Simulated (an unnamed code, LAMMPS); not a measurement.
## Which site? Al in place of Ti in glassy 79TiO2-21SiO2 (mol %) (99 atoms)

At which site of glassy 79TiO2-21SiO2 (mol %) (99 atoms) does Al in place of Ti cost least, and what about the site decides it?

Method: Kohn-Sham DFT, LDA, PAW (set soft_1), plane waves, in the unnamed code.

### Step 1. The structure

The cell holds 99 atoms: 26 Ti, 7 Si and 66 O. Its edges and angles: a = 11.376 Å, b = 11.376 Å, c = 11.376 Å, α = 90.0°, β = 90.0°, γ = 90.0°. 99 atoms (26 Ti, 7 Si, 66 O) placed at random at 3.23 g/cm³, melted at 4000 K for 10 ps at fixed volume with the Morse and Coulomb pair potential with partial charges (Pedone, Malavasi, Menziani, Cormack and Segre, J. Phys. Chem. B 110, 11780 (2006)). Quenched from 4000 K to 300 K at 50 K/ps and fixed volume, held 10 ps at zero pressure.

Limits known from the start: The quench rate of 50 K/ps is orders of magnitude faster than experiment, which tends to freeze in extra defects. The starting topology of bonds comes from the classical model, and needn't be the one that DFT or experiment would give. Sampling is at Γ alone, for a cell whose shortest periodic width is 11 Å.

### Step 2. Single point at the start

The forces at the start show how far the geometry lies from a minimum of this functional.

input.yaml

```yaml
crystal:
  lattice:
    - [11.37601, 0.0, 0.0]
    - [0.0, 11.37601, 0.0]
    - [0.0, 0.0, 11.37601]
  atoms:
    - { symbol: Ti, position: [0.39256, 0.53901, 0.46636] }
    - { symbol: Ti, position: [0.708, 0.31242, 0.81023] }
    - { symbol: Ti, position: [0.35017, 0.02637, 0.60685] }
    - { symbol: Ti, position: [0.18694, 0.34111, 0.35958] }
    - { symbol: Ti, position: [0.098, 0.60552, 0.33762] }
    - { symbol: Ti, position: [0.51635, 0.27069, 0.49532] }
    - { symbol: Ti, position: [0.29457, 0.81431, 0.38932] }
    - { symbol: Ti, position: [0.47698, 0.94698, 0.88133] }
    - { symbol: Ti, position: [0.71454, 0.95506, 0.46861] }
    - { symbol: Ti, position: [0.96, 0.84808, 0.3674] }
    - { symbol: Ti, position: [0.02811, 0.48921, 0.99425] }
    - { symbol: Ti, position: [0.99739, 0.14658, 0.30375] }
    - { symbol: Ti, position: [0.10001, 0.35709, 0.64899] }
    - { symbol: Ti, position: [0.50287, 0.6288, 0.09506] }
    - { symbol: Ti, position: [0.22017, 0.2509, 0.03812] }
    - { symbol: Ti, position: [0.80886, 0.58434, 0.31823] }
    - { symbol: Ti, position: [0.44971, 0.3486, 0.20334] }
    - { symbol: Ti, position: [0.83664, 0.32541, 0.48464] }
    - { symbol: Ti, position: [0.22399, 0.60503, 0.78428] }
    - { symbol: Ti, position: [0.82814, 0.6845, 0.0376] }
    - { symbol: Ti, position: [0.6442, 0.11695, 0.22173] }
    - { symbol: Ti, position: [0.82316, 0.98016, 0.00472] }
    - { symbol: Ti, position: [0.01662, 0.70672, 0.60771] }
    - { symbol: Ti, position: [0.82848, 0.29494, 0.10192] }
    - { symbol: Ti, position: [0.53943, 0.6644, 0.80313] }
    - { symbol: Ti, position: [0.2003, 0.70866, 0.06686] }
    - { symbol: Si, position: [0.48427, 0.22356, 0.93948] }
    - { symbol: Si, position: [0.09864, 0.09609, 0.73635] }
    - { symbol: Si, position: [0.63507, 0.68752, 0.52734] }
    - { symbol: Si, position: [0.82242, 0.05985, 0.72285] }
    - { symbol: Si, position: [0.46525, 0.88611, 0.14903] }
    - { symbol: Si, position: [0.84537, 0.5552, 0.7841] }
    - { symbol: Si, position: [0.1174, 0.99097, 0.99405] }
    - { symbol: O, position: [0.62388, 0.8329, 0.5123] }
    - { symbol: O, position: [0.06833, 0.61169, 0.49742] }
    - { symbol: O, position: [0.15686, 0.85526, 0.03336] }
    - { symbol: O, position: [0.50698, 0.24625, 0.08273] }
    - { symbol: O, position: [0.76202, 0.61297, 0.16959] }
    - { symbol: O, position: [0.7895, 0.0004, 0.85001] }
    - { symbol: O, position: [0.71212, 0.26378, 0.2023] }
    - { symbol: O, position: [0.36817, 0.85751, 0.25468] }
    - { symbol: O, position: [0.9455, 0.68164, 0.31717] }
    - { symbol: O, position: [0.1316, 0.0275, 0.85473] }
    - { symbol: O, position: [0.99166, 0.9907, 0.30848] }
    - { symbol: O, position: [0.10365, 0.23725, 0.74751] }
    - { symbol: O, position: [0.41322, 0.91087, 0.02111] }
    - { symbol: O, position: [0.52279, 0.62275, 0.45732] }
    - { symbol: O, position: [0.75584, 0.4542, 0.75808] }
    - { symbol: O, position: [0.80242, 0.87548, 0.36432] }
    - { symbol: O, position: [0.9026, 0.19686, 0.4187] }
    - { symbol: O, position: [0.89395, 0.63202, 0.67568] }
    - { symbol: O, position: [0.9432, 0.20976, 0.17402] }
    - { symbol: O, position: [0.68316, 0.29587, 0.51202] }
    - { symbol: O, position: [0.08869, 0.44794, 0.31099] }
    - { symbol: O, position: [0.97897, 0.0015, 0.01256] }
    - { symbol: O, position: [0.74699, 0.06258, 0.10541] }
    - { symbol: O, position: [0.12214, 0.36382, 0.00345] }
    - { symbol: O, position: [0.96791, 0.82555, 0.52676] }
    - { symbol: O, position: [0.3575, 0.68104, 0.07115] }
    - { symbol: O, position: [0.29747, 0.6642, 0.44471] }
    - { symbol: O, position: [0.95213, 0.48924, 0.84944] }
    - { symbol: O, position: [0.16917, 0.48457, 0.7098] }
    - { symbol: O, position: [0.96456, 0.06959, 0.71054] }
    - { symbol: O, position: [0.13387, 0.80954, 0.36469] }
    - { symbol: O, position: [0.55047, 0.77177, 0.14271] }
    - { symbol: O, position: [0.17036, 0.60493, 0.93931] }
    - { symbol: O, position: [0.16292, 0.6473, 0.20072] }
    - { symbol: O, position: [0.45332, 0.41021, 0.54063] }
    - { symbol: O, position: [0.13199, 0.71018, 0.71437] }
    - { symbol: O, position: [0.13433, 0.19984, 0.33066] }
    - { symbol: O, position: [0.33922, 0.91817, 0.49963] }
    - { symbol: O, position: [0.44379, 0.14774, 0.56642] }
    - { symbol: O, position: [0.80945, 0.83052, 0.03753] }
    - { symbol: O, position: [0.76074, 0.0072, 0.60694] }
    - { symbol: O, position: [0.98133, 0.64592, 0.04038] }
    - { symbol: O, position: [0.74415, 0.63803, 0.45475] }
    - { symbol: O, position: [0.61085, 0.65068, 0.66225] }
    - { symbol: O, position: [0.91228, 0.42817, 0.08512] }
    [... 15 atom lines left out ...]
    - { symbol: O, position: [0.52192, 0.0917, 0.91067] }
    - { symbol: O, position: [0.29851, 0.30628, 0.17164] }
    - { symbol: O, position: [0.76892, 0.18951, 0.73809] }
    - { symbol: O, position: [0.53449, 0.00794, 0.17631] }
    - { symbol: O, position: [0.82646, 0.4359, 0.365] }
    - { symbol: O, position: [0.4995, 0.49213, 0.17131] }
kpoints:
  mp_grid: { grid: [1, 1, 1] }
hamiltonian:
  xc: lda
  pseudopotentials: { kind: paw, paw: { folder: soft_1 }, xc_functional: pbe }
scf:
  occupations: { method: fixed }
output:
  forces: true
```

Launch:

```
$ dft run input.yaml --threads 4 --pin off --max-ram 8192MiB --backend cpu --events-out ev --progress --plain --runs-dir out
```

Numbers of over 12 decimals in the logs are rounded to 6 here.

Log:

```text
[...]
Pseudopotentials: kind: paw
Pseudopotential: Ti, paw, valence charge 12, recommended cutoff 420 eV (normal), soft_1/Ti.paw
Pseudopotential: Si, paw, valence charge 4, recommended cutoff 420 eV (normal), soft_1/Si.paw
Pseudopotential: O, paw, valence charge 6, recommended cutoff 420 eV (normal), soft_1/O.paw
[... 3 lines on functional and potentials left out ...]
Crystal: 99 atoms, lattice volume = 1472.210 Å³
Basis set: ecut = 420 eV, 28671 PW (Γ)
Bands: 467, of which v1, the nominal top of the filled ones, is band 368 counted from 1 (367 counted from 0)
Symmetry: 1 space group operations
Space group: P1 (ITA 1), of the structure as read, at distance tolerance 1.1e-4 Å
k-points: 1
[... 10 lines on functional and potentials left out ...]
Initial density: superposition of atomic densities (chi_scale 0.1, normalization cell, long waves kept (reshape's long-wave potential 0.75 eV rms))
Initial wavefunctions: pseudopotential atomic-orbital guess
[...]
SCF iter   1: F=—  HF=-104768.464128 eV  |F-HF|=—  |Δ(HF+E_count)|=         —  Δρ=7.78e-2  dr2=2.27e2  ethr=3.10e-3  ⟨swp⟩=5.0  Hψ=1324  notcnv=0  defer=97
preconditioner: auto → Resta (q_TF=auto, 2.431 Å⁻¹)  ε∞=6.2  [insulator: Δε(μ)=0.060 eV  Ē_g=9.706 eV  n_scr=364 (ndim 8)  ℏωp=22.2 eV  f_vac=0.083  ε∞_Penn≈6.2]
[...]
SCF iter  18: F=—  HF=-104728.733715 eV  |F-HF|=—  |Δ(HF+E_count)|=   5.56e-8  Δρ=2.66e-6  dr2=1.25e-7  ethr=1.36e-11  ⟨swp⟩=4.0  Hψ=1405  notcnv=0
SCF iter  19: F=-104728.733715 eV  HF=-104728.733715 eV  |F-HF|=9.14e-9  |Δ(HF+E_count)|=   5.41e-9  Δρ=1.01e-6  dr2=2.08e-8  ethr=1.36e-11  ⟨swp⟩=3.0  Hψ=1206  notcnv=0
SCF 1 converged in 19 iterations: F = -104728.733715 eV  dr2 = 2.08e-8
[...]
SCF converged after 19 iterations
Free energy (F): -104728.733715 eV
Harris-Foulkes:  -104728.733715 eV  (|F-HF|=9.14e-9)
Internal energy: -104728.733715 eV  (E = F + TS)
E sigma→0 (E₀):  -104728.733715 eV
Fermi energy:    3.049568 eV
--- Per-component energies (eV) ---
[...]
Σ components = -104728.733715   (vs F -104728.733715, Δ=0.00e0)
--- Forces (eV/Å), atoms counted from 1 ---
  atom   1  Ti     0.01231891    -1.07557792    -0.78910092
  atom   2  Ti     1.63698385    -0.24315814     1.96233556
  atom   3  Ti    -2.27056724     0.89645797     1.86359282
  atom   4  Ti     2.32980398     1.53340625     0.95162039
[...]
atom  99  O      0.16826711    -0.07704216     0.75114224
  max |Σ_I F_I| component: 4.71e-5 eV/Å
```

The job ended after 12 s (4 threads of Intel Xeon 6975P-C (Granite Rapids), shared host; peak memory 1.9 GiB).

The r.m.s. force at the start is 0.98 eV/Å.

### Step 3. Relaxation

With the cell held, the atoms are moved downhill towards a nearby minimum.

input.yaml

```yaml
crystal:
  lattice:
    - [11.37601, 0.0, 0.0]
    - [0.0, 11.37601, 0.0]
    - [0.0, 0.0, 11.37601]
  atoms:
    [... the 99 atom lines of step 2 ...]
kpoints:
  mp_grid: { grid: [1, 1, 1] }
hamiltonian:
  xc: lda
  pseudopotentials: { kind: paw, paw: { folder: soft_1 }, xc_functional: pbe }
scf:
  occupations: { method: fixed }
output:
  forces: true
relax:
  f_tol: 0.05
  max_steps: 120
```

Log:

```text
[...]
Crystal: 99 atoms, lattice volume = 1472.210 Å³
Basis set: ecut = 420 eV, 28671 PW (Γ)
Bands: 467, of which v1, the nominal top of the filled ones, is band 368 counted from 1 (367 counted from 0)
Symmetry: 1 space group operations
[...]
k-points: 1
[...]
SCF iter   1: F=—  HF=-104768.464128 eV  |F-HF|=—  |Δ(HF+E_count)|=         —  Δρ=7.78e-2  dr2=2.27e2  ethr=3.10e-3  ⟨swp⟩=5.0  Hψ=1324  notcnv=0  defer=97
[...]
SCF iter  12: F=—  HF=-104728.733686 eV  |F-HF|=—  |Δ(HF+E_count)|=   5.11e-5  Δρ=7.08e-5  dr2=1.00e-4  ethr=6.34e-8  ⟨swp⟩=2.0  Hψ=639  notcnv=0  defer=97
SCF iter  13: F=-104728.733706 eV  HF=-104728.733707 eV  |F-HF|=1.31e-6  |Δ(HF+E_count)|=   2.13e-5  Δρ=3.54e-5  dr2=2.53e-5  ethr=8.49e-9  ⟨swp⟩=2.0  Hψ=1414  notcnv=0
SCF 1 converged in 13 iterations: F = -104728.733706 eV  dr2 = 2.53e-5
[...]
relax step   1: F+E_penalty+E_count = -104728.73370576 eV  Δ(F+E_penalty+E_count) = +0.000e0 eV  max|allowed force component| = 3.868e0 eV/Å  Δτ_max = 0.0000 Å  (13 SCF iters, dr2 threshold 6.25e-5 eV, accepted)
[...]
relax step   2: F+E_penalty+E_count = -104732.43684928 eV  Δ(F+E_penalty+E_count) = -3.703e0 eV  max|allowed force component| = 1.597e0 eV/Å  Δτ_max = 0.1904 Å  (8 SCF iters, dr2 threshold 1.00e-4 eV, accepted)
[...]
relax step   3: F+E_penalty+E_count = -104734.09475026 eV  Δ(F+E_penalty+E_count) = -1.658e0 eV  max|allowed force component| = 5.957e-1 eV/Å  Δτ_max = 0.1949 Å  (8 SCF iters, dr2 threshold 1.00e-4 eV, accepted)
relax step   4: F+E_penalty+E_count = -104734.71282067 eV  Δ(F+E_penalty+E_count) = -6.181e-1 eV  max|allowed force component| = 9.782e-1 eV/Å  Δτ_max = 0.1907 Å  (8 SCF iters, dr2 threshold 4.94e-5 eV, accepted)
relax step   5: F+E_penalty+E_count = -104735.00515855 eV  Δ(F+E_penalty+E_count) = -2.923e-1 eV  max|allowed force component| = 6.042e-1 eV/Å  Δτ_max = 0.1202 Å  (7 SCF iters, dr2 threshold 1.00e-4 eV, accepted)
relax step   6: F+E_penalty+E_count = -104735.21116569 eV  Δ(F+E_penalty+E_count) = -2.060e-1 eV  max|allowed force component| = 1.975e-1 eV/Å  Δτ_max = 0.2000 Å  (7 SCF iters, dr2 threshold 1.00e-4 eV, accepted)
relax step   7: F+E_penalty+E_count = -104735.30668033 eV  Δ(F+E_penalty+E_count) = -9.551e-2 eV  max|allowed force component| = 1.443e-1 eV/Å  Δτ_max = 0.2000 Å  (9 SCF iters, dr2 threshold 4.17e-6 eV, accepted)
relax step   8: F+E_penalty+E_count = -104735.38793211 eV  Δ(F+E_penalty+E_count) = -8.125e-2 eV  max|allowed force component| = 3.079e-1 eV/Å  Δτ_max = 0.1953 Å  (12 SCF iters, accepted)
relax step   9: F+E_penalty+E_count = -104735.46312708 eV  Δ(F+E_penalty+E_count) = -7.519e-2 eV  max|allowed force component| = 2.505e-1 eV/Å  Δτ_max = 0.2000 Å  (8 SCF iters, dr2 threshold 5.06e-5 eV, accepted)
relax step  10: F+E_penalty+E_count = -104735.46300292 eV  Δ(F+E_penalty+E_count) = +1.242e-4 eV  max|allowed force component| = 3.965e-1 eV/Å  Δτ_max = 0.1183 Å  (7 SCF iters, dr2 threshold 4.15e-5 eV, rejected (line search))
relax step  11: F+E_penalty+E_count = -104735.46313643 eV  Δ(F+E_penalty+E_count) = -9.351e-6 eV  max|allowed force component| = 2.506e-1 eV/Å  Δτ_max = 0.0000 Å  (11 SCF iters, accepted)
relax step  12: F+E_penalty+E_count = -104735.46303965 eV  Δ(F+E_penalty+E_count) = +9.678e-5 eV  max|allowed force component| = 3.974e-1 eV/Å  Δτ_max = 0.1174 Å  (7 SCF iters, dr2 threshold 4.16e-5 eV, rejected (line search))
relax step  13: F+E_penalty+E_count = -104735.49113849 eV  Δ(F+E_penalty+E_count) = -2.800e-2 eV  max|allowed force component| = 1.490e-1 eV/Å  Δτ_max = 0.0576 Å  (11 SCF iters, accepted)
relax step  14: F+E_penalty+E_count = -104735.50360542 eV  Δ(F+E_penalty+E_count) = -1.247e-2 eV  max|allowed force component| = 1.064e-1 eV/Å  Δτ_max = 0.1000 Å  (8 SCF iters, dr2 threshold 7.86e-6 eV, accepted)
relax step  15: F+E_penalty+E_count = -104735.50973515 eV  Δ(F+E_penalty+E_count) = -6.130e-3 eV  max|allowed force component| = 1.074e-1 eV/Å  Δτ_max = 0.0338 Å  (7 SCF iters, dr2 threshold 4.01e-6 eV, accepted)
relax step  16: F+E_penalty+E_count = -104735.49041292 eV  Δ(F+E_penalty+E_count) = +1.932e-2 eV  max|allowed force component| = 2.230e-1 eV/Å  Δτ_max = 0.1408 Å  (8 SCF iters, dr2 threshold 5.88e-6 eV, rejected (line search))
relax step  17: F+E_penalty+E_count = -104735.51210435 eV  Δ(F+E_penalty+E_count) = -2.369e-3 eV  max|allowed force component| = 1.199e-1 eV/Å  Δτ_max = 0.0451 Å  (11 SCF iters, accepted)
relax step  18: F+E_penalty+E_count = -104735.51471050 eV  Δ(F+E_penalty+E_count) = -2.606e-3 eV  max|allowed force component| = 5.250e-2 eV/Å  Δτ_max = 0.0599 Å  (7 SCF iters, dr2 threshold 1.44e-5 eV, accepted)
relax step  19: F+E_penalty+E_count = -104735.51618639 eV  Δ(F+E_penalty+E_count) = -1.476e-3 eV  max|allowed force component| = 5.674e-2 eV/Å  Δτ_max = 0.0488 Å  (9 SCF iters, accepted)
[...]
relax step  20: F+E_penalty+E_count = -104735.51687832 eV  Δ(F+E_penalty+E_count) = -6.919e-4 eV  max|allowed force component| = 1.099e-2 eV/Å  Δτ_max = 0.0197 Å  (9 SCF iters, accepted)
SCF converged after 9 iterations
Free energy (F): -104735.516878 eV
[...]
Internal energy: -104735.516878 eV  (E = F + TS)
E sigma→0 (E₀):  -104735.516878 eV
Fermi energy:    2.925156 eV
[...]
Σ components = -104735.516878   (vs F -104735.516878, Δ=0.00e0)
--- Forces (eV/Å), atoms counted from 1 ---
  atom   1  Ti    -0.00220047    -0.00018099    -0.00258911
  atom   2  Ti    -0.00143277    -0.00043816    -0.00227255
  atom   3  Ti     0.00384781    -0.00283318     0.00135992
  atom   4  Ti    -0.00051746    -0.00446713    -0.00021769
[...]
atom  99  O     -0.00213522    -0.00771466     0.00127638
  max |Σ_I F_I| component: 9.99e-5 eV/Å
--- Relaxed structure (20 steps of the walk, 17 accepted, 0 SCFs on fresh bases) ---
  F+E_penalty+E_count = -104735.51687832 eV   max|allowed force component| = 1.099e-2 eV/Å
  atoms:
    - { symbol: Ti, position: [0.383839, 0.487464, 0.474536] }
    - { symbol: Ti, position: [0.722674, 0.301503, 0.827156] }
    - { symbol: Ti, position: [0.344813, 0.013324, 0.604306] }
    - { symbol: Ti, position: [0.212613, 0.361601, 0.330851] }
[...]
- { symbol: O, position: [0.492011, 0.485634, 0.142405] }
```

Run time: 2.2 min. Hardware: 4 threads; peak memory 1.9 GiB; 8.3 min of CPU time.

The relaxation converged after 20 steps, 6.78 eV below its start, with a largest force component of 0.011 eV/Å.

### Step 4. Single point at the relaxed geometry

The electronic structure is read at the final geometry, in a run of its own.

input.yaml

```yaml
crystal:
  lattice:
    - [11.37601, 0.0, 0.0]
    - [0.0, 11.37601, 0.0]
    - [0.0, 0.0, 11.37601]
  atoms:
    - { symbol: Ti, position: [0.38384, 0.48746, 0.47454] }
    - { symbol: Ti, position: [0.72267, 0.3015, 0.82716] }
    - { symbol: Ti, position: [0.34481, 0.01332, 0.60431] }
    - { symbol: Ti, position: [0.21261, 0.3616, 0.33085] }
    - { symbol: Ti, position: [0.11551, 0.62817, 0.35893] }
    - { symbol: Ti, position: [0.55079, 0.22905, 0.47382] }
    [... 87 atom lines left out ...]
    - { symbol: O, position: [0.53616, 0.08316, 0.91885] }
    - { symbol: O, position: [0.2918, 0.30291, 0.17754] }
    - { symbol: O, position: [0.76693, 0.19336, 0.72126] }
    - { symbol: O, position: [0.53321, 0.00271, 0.19279] }
    - { symbol: O, position: [0.84561, 0.45336, 0.36752] }
    - { symbol: O, position: [0.49201, 0.48563, 0.1424] }
kpoints:
  mp_grid: { grid: [1, 1, 1] }
hamiltonian:
  xc: lda
  pseudopotentials: { kind: paw, paw: { folder: soft_1 }, xc_functional: pbe }
scf:
  occupations: { method: fixed }
output:
  forces: true
  stress: true
  populations: true
  dos:
    method: { smearing: { sigma: 0.08 } }
    de: 0.1
    projected: { site_lists: { O: [O], Si: [Si], Ti: [Ti] } }
  eigenvalues: true
  write_density: true
  write_potential: true
  volumetric_format: npy
```

Log:

```text
[...]
Crystal: 99 atoms, lattice volume = 1472.210 Å³
Basis set: ecut = 420 eV, 28671 PW (Γ)
Bands: 467, of which v1, the nominal top of the filled ones, is band 368 counted from 1 (367 counted from 0)
Symmetry: 1 space group operations
[...]
k-points: 1
[...]
SCF iter   1: F=—  HF=-104773.365495 eV  |F-HF|=—  |Δ(HF+E_count)|=         —  Δρ=8.46e-2  dr2=3.08e2  ethr=3.10e-3  ⟨swp⟩=5.0  Hψ=1429  notcnv=0  defer=96
[...]
SCF iter  19: F=-104735.516876 eV  HF=-104735.516876 eV  |F-HF|=3.07e-9  |Δ(HF+E_count)|=   5.67e-8  Δρ=1.77e-6  dr2=6.11e-8  ethr=1.36e-11  ⟨swp⟩=17.0  Hψ=3789  notcnv=0
SCF 1 converged in 19 iterations: F = -104735.516876 eV  dr2 = 6.11e-8
[...]
SCF converged after 19 iterations
Free energy (F): -104735.516876 eV
[...]
Internal energy: -104735.516876 eV  (E = F + TS)
E sigma→0 (E₀):  -104735.516876 eV
Fermi energy:    2.925035 eV
[...]
--- Forces (eV/Å), atoms counted from 1 ---
  atom   1  Ti    -0.00215085     0.00200870    -0.00367945
  atom   2  Ti    -0.00013052    -0.00056259    -0.00375020
  atom   3  Ti     0.00461037    -0.00172511     0.00096595
  atom   4  Ti     0.00013278    -0.00466830    -0.00005636
  atom   5  Ti     0.00483520     0.00634096    -0.00310297
  atom   6  Ti     0.00204925    -0.00165177     0.00019541
  atom   7  Ti     0.00265720     0.00048663    -0.00749345
  atom   8  Ti    -0.00252538    -0.00206099    -0.00355500
  atom   9  Ti    -0.00333168     0.00089240    -0.00470092
  atom  10  Ti     0.00032893     0.00777908    -0.00244489
  atom  11  Ti    -0.00053101    -0.00267837     0.00404775
  atom  12  Ti    -0.00504425     0.00041400     0.00519510
  atom  13  Ti    -0.00286965     0.00253037    -0.00093073
  atom  14  Ti    -0.00317482     0.00025210     0.00433126
[...]
atom  98  O      0.00147706     0.00228889     0.00128197
  atom  99  O     -0.00228695    -0.00694830     0.00124609
  max |Σ_I F_I| component: 1.30e-4 eV/Å
--- Stress (GPa, compression-positive) ---
       -2.080066      -0.534659       1.287009
       -0.534659      -3.613166       1.177743
        1.287009       1.177743      -2.412226
  P = ⅓ Tr σ = -2.7018 GPa (-27.018 kbar)
--- Band table (eV) ---
[...]
--- Löwdin populations: 99 sites ---
  site symbol       q [e]
     0     Ti     10.6531
     1     Ti     10.6201
     2     Ti     10.6278
[...]
98      O      6.6128
  spilling = 0.005087 (of n_electrons = 736.000000)
```

Wall time 18 s (4 threads); peak memory 2.1 GiB.

Numbers from this run:

```
free energy                                      : -104735.5169 eV
free energy per atom                             : -1057.9345 eV/atom
SCF cycles                                       : 19
pressure                                         : -2.702 GPa
r.m.s. force component                           : 0.0029 eV/Å
longest force                                    : 0.01172 eV/Å
Fermi energy                                     : 2.925 eV
gap (highest filled to lowest empty level) : 2.849 eV
spilling of the projection                       : 0.005087
```

(Continued in part 2 of 3.)

[Logs are printed without paths, hosts, clocks, repeated set-up lines and the standing remarks that a program may print on its own settings, such as how far it seeks lower states.]

[Hosts, paths, dates, database ids (printed as entryN), source tags and the programs' standing remarks are cut or masked in the printed files.]
